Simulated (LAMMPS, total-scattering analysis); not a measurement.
# A molecular-dynamics model of (Na0.80,Li0.20)Cl and its diffraction

The run below follows (Na0.80,Li0.20)Cl down in temperature and asks what total scattering would show at each stop.

Method: classical molecular dynamics (LAMMPS) with the Lennard-Jones and Coulomb ion parameters for SPC/E (Joung and Cheatham, J. Phys. Chem. B 112, 9020 (2008)), full charges. Composition: Na 40.2, Li 9.8, Cl 50.0 atom %; 1000 atoms.

## The run

The step of 2 fs has to resolve the fastest vibration, that of the lightest atoms and stiffest bonds. The random start is relaxed with capped moves and melted at fixed volume, so that it is forgotten as far as a few ps allow. The hottest part of the cooling also runs at fixed volume, because an open network can foam at zero pressure; below that the barostat finds the density. Long-range Coulomb forces go by PPPM, as in the potential's fit.

The input, in.lmp:

```
# melt and quench of (Na0.80,Li0.20)Cl
units metal
atom_style charge
boundary p p p
region box block 0 31.1492 0 31.1492 0 31.1492
create_box 3 box
mass 1 22.9898   # Na
mass 2 6.9400   # Li
mass 3 35.4500   # Cl
create_atoms 1 random 402 4118 NULL overlap 2.2 maxtry 2000
create_atoms 2 random 98 4125 NULL overlap 2.2 maxtry 2000
create_atoms 3 random 500 4132 NULL overlap 2.2 maxtry 2000
pair_style lj/cut/coul/long 9.0
pair_modify mix arithmetic tail yes
pair_coeff 1 1 0.015292 2.1595   # Na
pair_coeff 2 2 0.014602 1.4094   # Li
pair_coeff 3 3 0.000554 4.8305   # Cl
set type 1 charge 1
set type 2 charge 1
set type 3 charge -1
kspace_style pppm 1.0e-4
neigh_modify delay 0 every 1 check yes
thermo_style custom step time temp pe press density
thermo_modify norm yes
timestep 0.002
thermo 100
minimize 1e-4 1e-4 200 2000
reset_timestep 0
velocity all create 1800 4119 mom yes dist gaussian
fix lim all nve/limit 0.05
fix lan all langevin 1800 1800 0.2 4120 zero yes
thermo 500
run 1000 post no
unfix lim
unfix lan
thermo 1333
fix md all nvt temp 1800 1800 0.2
run 4000 post no
unfix md
thermo 500
fix md all nvt temp 1800 1700 0.2
run 1000 post no
unfix md
thermo 100
fix md all npt temp 1700 1600 0.2 iso 0 0 2
run 500 post no
unfix md
thermo 1250
fix md all npt temp 1600 1600 0.2 iso 0 0 2
run 2500 post no
unfix md
print "== production at 1600 K"
dump d all custom 200 s0.traj id type xu yu zu
dump_modify d sort id format float %.3f
thermo 100
fix md all npt temp 1600 1600 0.2 iso 0 0 2
run 4000 post no
unfix md
undump d
[... 1 more blocks of the same form, at 1400 K ...]
thermo 400
fix md all npt temp 1400 1000 0.2 iso 0 0 2
run 2000 post no
unfix md
thermo 1250
fix md all npt temp 1000 1000 0.2 iso 0 0 2
run 2500 post no
unfix md
print "== production at 1000 K"
dump d all custom 200 s2.traj id type xu yu zu
dump_modify d sort id format float %.3f
thermo 100
fix md all npt temp 1000 1000 0.2 iso 0 0 2
run 4000 post no
unfix md
undump d
```

```console
$ lmp -in in.lmp -log none -nocite
```

```text
[a thinned log: between the lines shown up to 5 are left out unmarked, longer gaps are marked]
LAMMPS (22 Jul 2025 - Update 4)
Created orthogonal box = (0 0 0) to (31.1492 31.1492 31.1492)
Created 402 atoms
Created 98 atoms
Created 500 atoms
PPPM initialization ...
  G vector (1/distance) = 0.30347687
  grid = 20 20 20
  estimated relative force accuracy = 9.8704875e-05
   Step          Time           Temp          PotEng         Press         Density
         0   0              0              1.8571871      576688.62      1.5189962
       100   0.2            0             -3.9695226     -1757.9432      1.5189962
       125   0.25           0             -3.9897728     -3563.0677      1.5189962
Loop time of 0.398886 s on 1 MPI rank(s) for 125 steps with 1000 atoms
  Force two-norm initial, final = 1262.0152 2.1557537
[... 8 lines left out ...]
      1333   2.666          1811.0716     -3.770854       15668.695      1.5189962
[... 17 lines left out ...]
   Step          Time           Temp          PotEng         Press         Density
== production at 1600 K (one thermo line in eight is kept)
      9800   19.6           1578.1931     -3.7106878     -524.06984      1.142915
[... 8 lines left out ...]
     13400   26.8           1601.7803     -3.7210509     -296.88835      1.1323886
[... 8 lines left out ...]
     16500   33             1382.0816     -3.7577133      1614.7856      1.214943
== production at 1400 K (one thermo line in eight is kept)
[... 6 lines left out ...]
     20500   41             1369.4421     -3.7551847     -155.08164      1.2456129
[... 8 lines left out ...]
     22500   45             1029.1425     -3.8430888      311.60095      1.3662186
     25000   50             999.645       -3.8653496     -578.98928      1.4337606
Loop time of 8.15693 s on 1 MPI rank(s) for 2500 steps with 1000 atoms
== production at 1000 K (one thermo line in eight is kept)
   Step          Time           Temp          PotEng         Press         Density
     25000   50             999.645       -3.8653658     -582.22571      1.4337606
     25800   51.6           993.16311     -3.8657425      1457.2331      1.4366856
     26600   53.2           1016.1685     -3.8599972      792.90439      1.3982326
     27400   54.8           999.27452     -3.8596408      1106.1376      1.4342391
     28200   56.4           981.25149     -3.8627989      1508.0212      1.4213816
     29000   58             1003.7706     -3.8598299      2400.6584      1.4363296
Loop time of 12.4316 s on 1 MPI rank(s) for 4000 steps with 1000 atoms
```

Run time: 110 s on 1 thread of Arm Neoverse V1, on a shared host, peak memory 0.1 GiB.

## Analysis

S(Q) is the Faber–Ziman total, Σ ci cj fi fj (Sij − 1)/⟨f⟩² + 1. Below 4 Å⁻¹ the partials are summed on the cell's own reciprocal vectors (from 0.18 Å⁻¹) and folded with a Gaussian of σ = 0.07 Å⁻¹; above it they are transforms of g(r) out to 16.0 Å, tapered over the last 40 %. X-rays take neutral-atom form factors, neutrons coherent lengths (Na 3.63, Li -1.93, Cl 9.5792 fm). Absorption by Li is ignored. G(r) = 4πrρ₀[g(r) − 1] carries the resolution of a Lorch-windowed transform up to 30 Å⁻¹. The patterns are simulated, not measured. These ion parameters were fitted for water; with full charges and no polarisation the melts tend to be sluggish and to freeze at too high a temperature. Each stop is averaged over 20 or 21 frames.

```
T (K)   state  density (g/cm³)  first clear X-ray maximum (Å⁻¹)  its height (X-ray)  first clear neutron maximum (Å⁻¹)  its height (neutron)  Na–Na (Å)  Na around Na      held  D over the elements, rough (10⁻⁹ m²/s)
 1600  liquid            1.137                             2.73                1.18                               1.73                  1.34       4.38         10.97  pressure                                14 to 17
 1400  liquid            1.223                             3.05                1.17                               1.74                  1.44       4.43         11.01  pressure                               9.5 to 12
 1000  liquid            1.422                             3.29                1.16                               1.79                  1.66       4.22         12.09  pressure                              3.2 to 4.2
```

X-ray S(Q):

```
Q (Å⁻¹)  1600 K  1400 K  1000 K
    0.8    0.25    0.18    0.07
    1.1    0.34    0.28    0.15
    1.4    0.53    0.46    0.32
    1.7    0.90    0.90    0.84
    2.0    0.97    0.98    1.04
    2.3    1.05    1.09    1.15
    2.6    1.15    1.14    1.12
    2.9    1.16    1.16    1.12
    3.2    1.12    1.13    1.14
    3.5    0.96    0.97    1.03
    3.8    0.87    0.83    0.82
    4.1    0.88    0.85    0.80
    4.4    0.96    0.96    0.94
    4.7    1.05    1.07    1.09
    5.0    1.09    1.11    1.16
    5.3    1.07    1.07    1.10
    5.6    1.00    1.00    0.99
    5.9    0.96    0.95    0.92
    6.2    0.95    0.94    0.92
    6.5    0.97    0.96    0.96
    6.8    1.00    1.00    1.02
    7.1    1.02    1.03    1.05
    7.4    1.03    1.04    1.04
    7.7    1.02    1.02    1.01
    8.0    1.00    1.00    0.99
    8.3    0.99    0.98    0.97
    8.6    0.98    0.98    0.98
    8.9    0.99    0.99    0.99
```

At 1000 K the maxima of S(Q), Q in Å⁻¹ (height), are X-ray: 3.29 (1.16), 5.01 (1.16), 7.18 (1.05); neutron: 1.79 (1.66), 3.36 (1.16), 4.98 (1.16), 7.12 (1.07). Its shells:

| pair | first peak (Å) | g there | first minimum (Å) | g there | neighbours | X-ray weight (f = Z) | neutron weight |
| --- | --- | --- | --- | --- | --- | --- | --- |
| Li–Cl | 2.40 | 7.0 | 3.62 | 0.29 | 4.1 Cl per Li, 0.8 Li per Cl | 0.03 | -0.05 |
| Na–Cl | 2.76 | 4.9 | 4.12 | 0.42 | 5.2 Cl per Na, 4.1 Na per Cl | 0.43 | 0.38 |
| Na–Li | 3.85 | 2.0 | 5.86 | 0.60 | no clear end of the shell | 0.01 | -0.02 |
| Cl–Cl | 3.96 | 2.1 | 6.36 | 0.66 | no clear end of the shell | 0.41 | 0.62 |
| Na–Na | 4.22 | 1.8 | 6.24 | 0.68 | 12.1 | 0.11 | 0.06 |

Cl–Na–Cl peak at 82°, Cl–Li–Cl peak at 98° and Na–Cl–Na peak at 86°. These counts come from 4 frames.

**Reading.** From 1600 to 1000 K the sample stays a liquid, and the density goes from 1.137 to 1.422 g/cm³. The first Na–Cl shell holds 5.2 Cl at 2.76 Å, with no empty gap behind it, so neighbours come and go. The first Na–Na shell holds 12.1 Na at 4.22 Å, with no empty gap behind it, so neighbours come and go. Anions around each cation, with the position of the first peak: Na 5.2 (Na–Cl 2.76 Å, to 4.12 Å) and Li 4.1 (Li–Cl 2.40 Å, to 3.62 Å). The weights that differ most between the probes (X-ray, neutron): Cl–Cl 0.41 and 0.62, Li–Cl 0.03 and -0.05 and Na–Na 0.11 and 0.06. At 1.79 Å⁻¹ neutrons show a peak (1.66) where X-rays give 1.00: term by term, w(S − 1) with f = Z as a rough X-ray weight: Cl–Cl +1.36 against +0.90, Li–Cl +0.15 against -0.09 and Na–Cl -0.93 against -1.05 (neutron against X-ray).

[Logs are printed without paths, hosts, clocks, repeated set-up lines and the standing remarks that a program may print on its own settings, such as how far it seeks lower states.]
